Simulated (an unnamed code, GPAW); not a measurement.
# Optical response of a layer of WSeS (model structure), part 2 of 2

Wanted: the polarisability per area and the absorbance of a WSeS (model structure) sheet. The structure is a model built here, which may or may not match a known phase. The cell is first relaxed with the unnamed code.

GPAW 26.7.0; DFT, PBE, plane-wave PAW (GPAW data sets), scalar-relativistic, RPA, optical limit.

So far: Set-up; Relaxation.

### 3. Ground state

First the ground state: is it a metal or has it a gap?

This step: DFT, PBE, plane-wave PAW (GPAW data sets), scalar-relativistic, ground state (GPAW 26.7.0).

The cell differs from the one that the last finished run ended in (c 30.277 → 19.125 Å).

Contents of gs.py:

```python
from ase import Atoms
from ase.dft.bandgap import bandgap
from gpaw import GPAW, PW, FermiDirac

atoms = Atoms(['W', 'Se', 'S'],
              cell=[[3.251916839392, -0.000000002843, 0.000000000000],
                    [-1.625958417233, 2.816242595329, 0.000000000000],
                    [0.000000000000, 0.000000000000, 19.125000000000]],
              scaled_positions=[[1.000000000000, 1.000000000000, 0.495406698800],
                                [0.333333333333, 0.666666666667, 0.584978641600],
                                [0.333333333333, 0.666666666667, 0.415021358400]],
              pbc=[True, True, False])
atoms.calc = GPAW(mode=PW(500), xc='PBE', kpts={'size': (8, 8, 1), 'gamma': True},
                  occupations=FermiDirac(0.05), maxiter=150, txt='gs.txt')
print('energy (eV)', atoms.get_potential_energy())
print('Fermi level (eV)', atoms.calc.get_fermi_level())
print('valence electrons', atoms.calc.get_number_of_electrons())
print('gap (eV)', bandgap(atoms.calc, output=None)[0])
print('direct gap (eV)', bandgap(atoms.calc, direct=True, output=None)[0])
atoms.calc.write('gs.gpw')
```

The run is started by

```console
$ OMP_NUM_THREADS=1 python gs.py
```

Numbers of over 12 decimals in the logs are rounded to 6 here.

What it wrote:

```text
__  _  _
 | _ |_)|_||  |
 |__||  | ||/\| - 26.7.0

Versions:
  Python: 3.12.14
  ASE:    3.29.0
  Numpy:  2.5.5
  Scipy:  1.18.1
  Libxc:  7.0.0

Input parameters:
  mode=PW(ecut=500.0),
  kpts=MonkhorstPack(size=(8, 8, 1), gamma=True),
  maxiter=150,
  occupations=Occupations(name='fermi-dirac', width=0.05, fixmagmom=False),
  xc=XC(name='PBE')

Diagonalizing LCAO Hamiltonian
Converting LCAO to pw mode

       Se

            W

       S

Atoms  # Å, Bohr magnetons
|   | symbol |        x |        y |         z |    initial magnetic moments |
| 0 |      W | 1.625958 | 2.816243 |  9.474653 | ( 0.0000,  0.0000,  0.0000) |
| 1 |     Se | 0.000000 | 1.877495 | 11.187717 | ( 0.0000,  0.0000,  0.0000) |
| 2 |      S | 0.000000 | 1.877495 |  7.937283 | ( 0.0000,  0.0000,  0.0000) |

Unit cell  # Å
| periodic |         x |         y |         z |   lengths |     angles |
|      yes |  3.251917 | -0.000000 |  0.000000 |  3.251917 |  90.000000 |
|      yes | -1.625958 |  2.816243 |  0.000000 |  3.251917 |  90.000000 |
|       no |  0.000000 |  0.000000 | 19.125000 | 19.125000 | 120.000000 |

Number of symmetries: 6
Symmetry operations  # r_c * U_cc + t_c -> r_c
|   | kind |            matrix            |
| 0 |  σ   |  1, 1, 0,  0,-1, 0,  0, 0, 1 |
| 1 |  E   |  1, 0, 0,  0, 1, 0,  0, 0, 1 |
| 2 |  C3  |  0, 1, 0, -1,-1, 0,  0, 0, 1 |
| 3 |  σ   |  0,-1, 0, -1, 0, 0,  0, 0, 1 |
| 4 |  σ   | -1, 0, 0,  1, 1, 0,  0, 0, 1 |
| 5 |  C3  | -1,-1, 0,  1, 0, 0,  0, 0, 1 |

BZ-sampling:
  Number of BZ points: 64
  Number of IBZ points: 10

  Monkhorst-Pack size: [8, 8, 1]
  Monkhorst-Pack shift: [0.0625, 0.0625, 0.0]

K-points  # in reciprocal-cell coordinates
|   |                                coordinates |     weight |
| 0 | (  0.00000000,   0.00000000,   0.00000000) | 0.01562500 |
| 1 | (  0.12500000,   0.00000000,   0.00000000) | 0.09375000 |
| 2 | (  0.25000000,  -0.12500000,   0.00000000) | 0.09375000 |
| 3 | (  0.25000000,   0.00000000,   0.00000000) | 0.09375000 |
| 4 | (  0.37500000,  -0.12500000,   0.00000000) | 0.18750000 |
| 5 | (  0.37500000,   0.00000000,   0.00000000) | 0.09375000 |
| 6 | (  0.37500000,   0.37500000,   0.00000000) | 0.09375000 |
| 7 | (  0.50000000,   0.25000000,   0.00000000) | 0.09375000 |
| 8 | (  0.50000000,   0.37500000,   0.00000000) | 0.18750000 |
| 9 | (  0.50000000,   0.50000000,   0.00000000) | 0.04687500 |

Plane wave coefficients: 4478
Cutoff: 500.0 eV

Spin-components: 1 (collinear spins)
Bands:           20
Projectors:      16
Spin-degeneracy: 2
Datatype:        complex128

Parallelization:
  kpt:    1
  domain: 1
  band:   1

Density:
  Valence electrons: 26.0
  Components: 1
  Grid points: [ 18  18 100]
  Charge: 0.0  # |e|

Potential:
  Grid points: [ 18  18 100]

species:
  W:
    name:    Tungsten
    id:
    Z:       74.0
    valence: 14
    core:    60
    charge:  0.0  # [|e|]
    compensation charges:
      type: gauss
      rc: 0.40  # [Å]
      lmax: 2
    cutoffs:
      filter: 2.36  # [Å]
      core: 3.02  # [Å]
    projectors
    | kind |    occ | energy [eV] | rcut [Å] |
    |   5s |  2.000 |     -78.830 |    1.344 |
    |   6s |  2.000 |      -5.697 |    1.344 |
    |   5p |  6.000 |     -43.233 |    1.355 |
    |   6p |  0.000 |      -1.367 |    1.355 |
    |   5d |  4.000 |      -4.494 |    1.228 |
    |    d |        |      22.717 |    1.228 |

    Using partial waves for W as LCAO basis

  Se:
    name:    Selenium
    id:
    Z:       34.0
    valence: 6
    core:    28
    charge:  0.0  # [|e|]
    compensation charges:
      type: gauss
      rc: 0.27  # [Å]
      lmax: 2
    cutoffs:
      filter: 1.77  # [Å]
      core: 2.67  # [Å]
    projectors
    | kind |    occ | energy [eV] | rcut [Å] |
    |   4s |  2.000 |     -17.277 |    0.847 |
    |   4p |  4.000 |      -6.512 |    1.005 |
    |    s |        |       9.935 |    0.847 |
    |    p |        |      20.699 |    1.005 |
    |    d |        |       0.000 |    0.847 |

    Using partial waves for Se as LCAO basis

  S:
    name:    Sulfur
    id:
    Z:       16.0
    valence: 6
    core:    10
    charge:  0.0  # [|e|]
    compensation charges:
      type: gauss
      rc: 0.24  # [Å]
      lmax: 2
    cutoffs:
      filter: 1.77  # [Å]
      core: 1.66  # [Å]
    projectors
    | kind |    occ | energy [eV] | rcut [Å] |
    |   3s |  2.000 |     -17.254 |    0.974 |
    |   3p |  4.000 |      -7.008 |    0.979 |
    |    s |        |       9.957 |    0.974 |
    |    p |        |      20.203 |    0.979 |
    |    d |        |       0.000 |    0.900 |

    Using partial waves for S as LCAO basis

Reference energy: -515732.823683  # eV

eigensolver:
  PPCG
  Converge bands: occupied
  niter=2

density mixing:
  MSR1-Mixer
  Pratt-step length: 0.05
  Maximum mixing coefficient: 0.75
  Old densities: 10
  SVD Regularization: 0.005
  Good broyden scale: 1.0
  Trust region scale: 1.0
  Backstep threshold: 4.0
  History deletion threshold: 6.0
  Fourier metric: weight=20.0, sigma=0.015

occupation numbers:
  Fermi-Dirac:
    width: 0.0500  # eV

poisson solver:
  ecut: 4000.0  # eV

xc functional:
  name: PBE with 2 nearest neighbor stencil

convergence criteria:
- Maximum [total energy] change in last 3 cyles: 0.0005 eV / valence electron
- Maximum integral of absolute [dens]ity change: 0.0001 electrons / valence electron
- Maximum integral of absolute [eigenst]ate change: 4e-08 eV^2 / valence electron
maximum number of iterations: 150

SCF iterations
|iter     |      energy | eigst |  dens |
|iter:   1||  -21.509736 | +0.07 |       |
|iter:   2||  -21.460783 | -1.58 | -1.19 |
|iter:   3||  -21.437131 | -1.40 | -1.23 |
|iter:   4||  -21.298439 | -1.60 | -1.50 |
|iter:   5||  -21.234389 | -2.12 | -1.67 |
|iter:   6||  -21.221988 | -2.62 | -1.92 |
|iter:   7||  -21.219551 | -3.33 | -2.19 |
|iter:   8||  -21.219564c| -4.36 | -3.04 |
|iter:   9||  -21.219567c| -4.93 | -3.58 |
|iter:  10||  -21.219567c| -5.41 | -4.25c|
|iter:  11||  -21.219567c| -5.81 | -4.88c|
|iter:  12||  -21.219568c| -6.22 | -5.36c|
|iter:  13||  -21.219568c| -6.60 | -5.97c|
|iter:  14||  -21.219568c| -7.02 | -6.38c|
|iter:  15||  -21.219568c| -7.37 | -6.72c|
|iter:  16||  -21.219568c| -7.61c| -6.83c|

Converged in 16 steps
Energy contributions relative to reference atoms: (reference = -515732.823683)

Energy contributions:
  Kinetic:          16.063924
  Coulomb:         -18.039076
  Zero:              0.028094
  External:          0.000000
  Xc:              -19.272511
  Entropy:          -0.000000
  Spinorbit:         0.000000
  ----------------------------
  Free energy:     -21.219568
  Extrapolated:    -21.219568

dipole moment: (2.198466, 12.700622, 0.051394)  # |e|*Ang

Fermi level: -0.085
Eigenvalues  # (at kpt = [0.000, 0.000, 0.000])
| band index |      eig [eV] | occ [0-2] |
|          0 |       -74.791 |     2.000 |
|        ... |               |           |
|          5 |       -14.207 |     2.000 |
|          6 |        -7.131 |     2.000 |
|          7 |        -3.644 |     2.000 |
|          8 |        -3.644 |     2.000 |
|          9 |        -3.165 |     2.000 |
|         10 |        -2.229 |     2.000 |
|         11 |        -2.229 |     2.000 |
|         12 |        -1.029 |     2.000 |
|         13 |         1.934 |     0.000 |
|         14 |         1.934 |     0.000 |
|         15 |         2.176 |     0.000 |
|         16 |         2.176 |     0.000 |
|         17 |         3.512 |     0.000 |
|         18 |         4.247 |     0.000 |
|         19 |         4.362 |     0.000 |

Gap: 1.990 eV
Transition (v -> c):
  (s=0, k=0, n=12, [0.00, 0.00, 0.00]) -> (s=0, k=6, n=13, [0.38, 0.38, 0.00])
Direct/indirect transitions are different
Direct gap: 2.080 eV
Transition at: (s=0, k=6, n=12, [0.38, 0.38, 0.00])
vacuum-level: 4.462  # V

--- standard output ---
energy (eV) -21.219568
Fermi level (eV) -0.085208
valence electrons 26.0
gap (eV) 1.990176
direct gap (eV) 2.079741
```

Read-outs, printed or worked out from the files:

* energy: -21.22 eV
* Fermi energy: -0.08521 eV
* gap on the k-mesh: 1.990 eV
* direct gap on the mesh: 2.080 eV
* electrons: 26

There is a gap, 1.99 eV on this mesh (points off the mesh can give less), so no carriers' term is needed.

### 4. Bands for the response

The response needs many more empty bands than the density does.

This step: DFT, PBE, plane-wave PAW (GPAW data sets), scalar-relativistic, bands at fixed density (GPAW 26.7.0).

Contents of nscf.py:

```python
from ase.dft.bandgap import bandgap
from gpaw import GPAW, FermiDirac

calc = GPAW('gs.gpw').fixed_density(kpts={'size': (20, 20, 1), 'gamma': True}, nbands=52, convergence={'bands': 46},
                                    occupations=FermiDirac(0.001), txt='nscf.txt')
print('gap (eV)', bandgap(calc, output=None)[0])
print('direct gap (eV)', bandgap(calc, direct=True, output=None)[0])
print('top band over the Fermi level (eV)', min(calc.get_eigenvalues(kpt=k)[45] for k in range(len(calc.get_ibz_k_points()))) - calc.get_fermi_level())
calc.write('full.gpw', mode='all')
```

The run is started by

```console
$ OMP_NUM_THREADS=1 python nscf.py
```

What it wrote:

```text
Diagonalizing LCAO Hamiltonian
Converting LCAO to pw mode
convergence criteria:
- Maximum integral of absolute [eigenst]ate change: 4e-08 eV^2 / valence electron
maximum number of iterations: 150

SCF iterations
|iter     |      energy | eigst |  dens |
|iter:   1||             | +3.43 |       |
|iter:   2||             | +2.02 |       |
|iter:   3||             | +1.03 |       |
|iter:   4||             | -0.03 |       |
|iter:   5||             | -1.03 |       |
|iter:   6||             | -1.90 |       |
|iter:   7||             | -2.72 |       |
|iter:   8||             | -3.47 |       |
|iter:   9||             | -4.18 |       |
|iter:  10||             | -4.86 |       |
|iter:  11||             | -5.47 |       |
|iter:  12||             | -6.00 |       |
|iter:  13||             | -6.45 |       |
|iter:  14||             | -6.84 |       |
|iter:  15||             | -7.21 |       |
|iter:  16||             | -7.60c|       |
SCF steps: 16
  __  _  _
 | _ |_)|_||  |
 |__||  | ||/\| - 26.7.0

Versions:
  Python: 3.12.14
  ASE:    3.29.0
  Numpy:  2.5.5
  Scipy:  1.18.1
  Libxc:  7.0.0

Input parameters:
  mode=PW(ecut=500.0),
  convergence={'bands': 46},
  gpts=array([ 18,  18, 100]),
  kpts=MonkhorstPack(size=(20, 20, 1), gamma=True),
  maxiter=150,
  nbands=52,
  occupations=Occupations(name='fermi-dirac', width=0.001, fixmagmom=False),
  parallel={},
  xc=XC(name='PBE')

--- standard output ---
gap (eV) 1.771543
direct gap (eV) 1.771543
top band over the Fermi level (eV) 17.218746
```

Read-outs, printed or worked out from the files:

```
gap on the k-mesh      : 1.772 eV
direct gap on the mesh : 1.772 eV
```

### 5. Dielectric function, RPA

Transitions between filled and empty bands, summed over the zone, give the optical response, so mesh, band count and broadening shape it.

The induced potential is part of this response.

This step: DFT, PBE, plane-wave PAW (GPAW data sets), scalar-relativistic, RPA, optical limit (GPAW 26.7.0).

Contents of df.py:

```python
from gpaw.response.df import DielectricFunction

df = DielectricFunction('full.gpw', frequencies={'type': 'nonlinear', 'domega0': 0.03, 'omega2': 8},
                        ecut=60,
                        eta=0.1,
                        nbands=46,
                        truncation='2D',
                        txt='df.txt')
for direction in ['x', 'z']:
    df.get_polarizability(xc='RPA', direction=direction, filename=f'df_{direction}.csv')
```

The run is started by

```console
$ OMP_NUM_THREADS=1 python df.py
```

What it wrote:

```text
Using integrator: PointIntegrator
NonLinearFrequencyDescriptor(from 0.000 to 97.120 eV, 538 points)
Nonperiodic BCs:  [False False  True]
Using integrator: PointIntegrator
NonLinearFrequencyDescriptor(from 0.000 to 97.120 eV, 538 points)
Nonperiodic BCs:  [False False  True]

Calculating chi0 body with:
    Ground state adapter containing:
    Number of spins: 1
    Number of kpoints: 400
    Number of irreducible kpoints: 44
    Number of completely occupied states: 13
    Number of partially occupied states: 13

    Linear response parametrization:
    q_c: [0.0, 0.0, 0.0]
    Number of frequency points: 538
    Planewave cutoff: 60.0
    Number of bands: 46
    Number of planewaves: 169
    Broadening (eta): 0.1

Integrating chi0 body.

Symmetries of q_c:
    Direct symmetries (Uq -> q): 6
    Indirect symmetries (TUq -> q): 6
In total 12 allowed symmetries.

44 groups of equivalent kpoints. 89.0% reduction.

Integral kind: spectral function

Calculating chi0 optical extensions with:
    Ground state adapter containing:
    Number of spins: 1
    Number of kpoints: 400
    Number of irreducible kpoints: 44
    Number of completely occupied states: 13
    Number of partially occupied states: 13

    Linear response parametrization:
    Number of frequency points: 538
    Planewave cutoff: 60.0
    Number of bands: 46
    Number of planewaves: 169
    Broadening (eta): 0.1
Integrating chi0 head and wings.

Symmetries of q_c:
    Direct symmetries (Uq -> q): 6
    Indirect symmetries (TUq -> q): 6
In total 12 allowed symmetries.

44 groups of equivalent kpoints. 89.0% reduction.

Integral kind: spectral function wings
```

Read-outs, printed or worked out from the files:

| Item | Value |
| --- | --- |
| static polarisability along x | 6.036 Å |
| strongest absorbance peak | 4.034 eV |
| peak absorbance | 17.97 % |

Some rows of df_x.csv (energy; Re and Im without local fields; Re and Im with them):

```text
0.000000, 6.454721, 0.000000, 6.035685, 0.000000
0.460735, 6.579358, 0.056278, 6.146161, 0.049768
0.943989, 7.042329, 0.147407, 6.552845, 0.128438
1.451455, 8.331669, 0.480427, 7.655354, 0.400740
1.984998, 9.363214, 2.999969, 8.613555, 2.383053
2.546682, 9.896423, 8.572656, 10.236973, 6.158127
3.138794, 3.576248, 8.907418, 5.059160, 10.282617
3.763875, 3.072991, 6.490173, 2.203813, 6.912907
4.424758, -0.546270, 6.798408, -1.019022, 6.666721
5.124608, 1.026298, 4.967623, 0.229332, 4.342410
5.866977, -0.488541, 4.703104, -0.489022, 4.077357
6.655862, -1.513881, 3.936556, -1.226551, 3.750772
7.495775, -1.505682, 2.107501, -1.566203, 2.023649
8.391833, -1.231099, 2.130845, -1.253716, 2.086855
9.349861, -0.591679, 2.019183, -0.740035, 1.800215
10.376517, -0.621511, 2.069978, -0.699723, 1.707477
11.479449, -1.181564, 1.735780, -1.064944, 1.449682
12.667487, -1.404071, 1.391062, -1.130298, 1.234424
13.950874, -1.123711, 0.903273, -0.951532, 0.746320
```

The absorbance of the free sheet, E ∥ x has structure finer than the step of the table below, so its rows give means over 0.5 eV, whole bins alone (the curve runs from 0 to 15.0 eV). Peaks (eV: height): 3.26: 17.3, 4.02: 18.0, 5.27: 14.6, 11.03: 11.4.

Values under the direct gap are tails of Lorentzian lines. The absorbance of the free sheet, E ∥ x by photon energy; means over each step:

```csv
photon energy (eV),"absorbance of the free sheet, E ∥ x (%)"
0.5,0.0195
1.0,0.0981
1.5,0.699
2.0,3.05
2.5,7.40
3.0,14.7
3.5,15.6
4.0,16.5
4.5,14.9
5.0,12.9
5.5,13.6
6.0,13.0
6.5,14.0
7.0,13.2
7.5,9.07
8.0,9.49
8.5,8.87
9.0,8.94
9.5,9.89
10.0,10.1
10.5,10.5
11.0,11.0
11.5,9.84
12.0,9.12
12.5,8.81
13.0,8.28
13.5,6.97
14.0,6.56
14.5,6.84
```

The Im polarisability per area has structure finer than the step of the table below, so its rows give means over 0.5 eV, whole bins alone (the curve runs from 0 to 15.0 eV). Peaks (eV: height): E ∥ x 3.10: 10.5, 4.02: 8.65; E ∥ z 9.89: 0.0964, 12.26: 0.139.

Values under the direct gap are tails of Lorentzian lines. The Im polarisability per area by photon energy; means over each step:

```csv
photon energy (eV),E ∥ x (Å),E ∥ z (Å)
0.5,0.0558,1.5e-4
1.0,0.148,3.1e-4
1.5,0.697,5.0e-4
2.0,2.46,7.6e-4
2.5,5.02,0.00164
3.0,9.14,0.00492
3.5,8.41,0.00978
4.0,7.84,0.0114
4.5,6.17,0.0129
5.0,4.68,0.0194
5.5,4.53,0.0360
6.0,3.95,0.0368
6.5,3.95,0.0400
7.0,3.46,0.0485
7.5,2.10,0.0576
8.0,2.07,0.0653
8.5,1.81,0.0736
9.0,1.72,0.0819
9.5,1.82,0.0772
10.0,1.78,0.0904
10.5,1.76,0.0706
11.0,1.77,0.0860
11.5,1.50,0.117
12.0,1.32,0.125
12.5,1.22,0.124
13.0,1.09,0.116
13.5,0.876,0.159
14.0,0.790,0.167
14.5,0.799,0.159
```

Re polarisability per area against photon energy:

```csv
photon energy (eV),E ∥ x (Å),E ∥ z (Å)
0.0,6.04,0.390
0.5,6.17,0.391
1.0,6.63,0.392
1.5,7.85,0.394
2.0,8.61,0.397
2.5,10.6,0.402
3.0,7.72,0.407
3.5,2.70,0.412
4.0,1.37,0.413
4.5,-1.06,0.422
5.0,-0.613,0.432
5.5,-0.311,0.435
6.0,-0.894,0.430
6.5,-1.11,0.439
7.0,-1.70,0.441
7.5,-1.56,0.450
8.0,-1.05,0.449
8.5,-1.32,0.442
9.0,-0.629,0.459
9.5,-0.630,0.449
10.0,-0.682,0.451
10.5,-0.739,0.457
11.0,-0.925,0.490
11.5,-1.05,0.505
12.0,-1.23,0.489
12.5,-0.979,0.482
13.0,-1.07,0.521
13.5,-1.11,0.526
14.0,-0.913,0.515
14.5,-0.975,0.528
```

### 6. Outcome

```
static polarisability along x : 6.04 Å
strongest absorbance peak     : 4.03 eV
peak absorbance               : 18.0 %
```

**Reading.** At this level (PBE, RPA) the WSeS sheet has a static in-plane polarisability of 6.04 Å and absorbs 3.2 % of green light at normal incidence. In the base run the highest peak of the absorbance is 18.0 % of normally incident light, at 4.03 eV (E ∥ x, up to 15 eV). On the mesh the gap is 1.77 eV and the least direct gap 1.77 eV. Excitons and phonon-assisted transitions are missing; PBE gaps are as a rule too small, which pulls the onset down and the polarisability up. Spin-orbit coupling is left out although heavy atoms are present. The sum runs over mesh points, so small or evenly spaced maxima can still be ripples of the mesh. GPAW gives the polarisability directly, with the Coulomb interaction cut off across the sheet. The mesh misses the corner K of the hexagonal zone, so gaps read from it can be too wide where band edges lie there. In this version of GPAW the matrix elements of the optical limit are incomplete, which can lower ε − 1 by up to a tenth where first-row anions or d states rule, and shift it by more in d metals. Besides steps told in other documents, this task had 1 run with a known fault of program or setting; those not told in a step above aren't shown.

[Machine, clock and banner lines and Python warnings are left out of the logs.]

[Logs are printed without paths, hosts, clocks, repeated set-up lines and the standing remarks that a program may print on its own settings, such as how far it seeks lower states.]

[Hosts, paths, dates, database ids (printed as entryN), source tags and the programs' standing remarks are cut or masked in the printed files.]
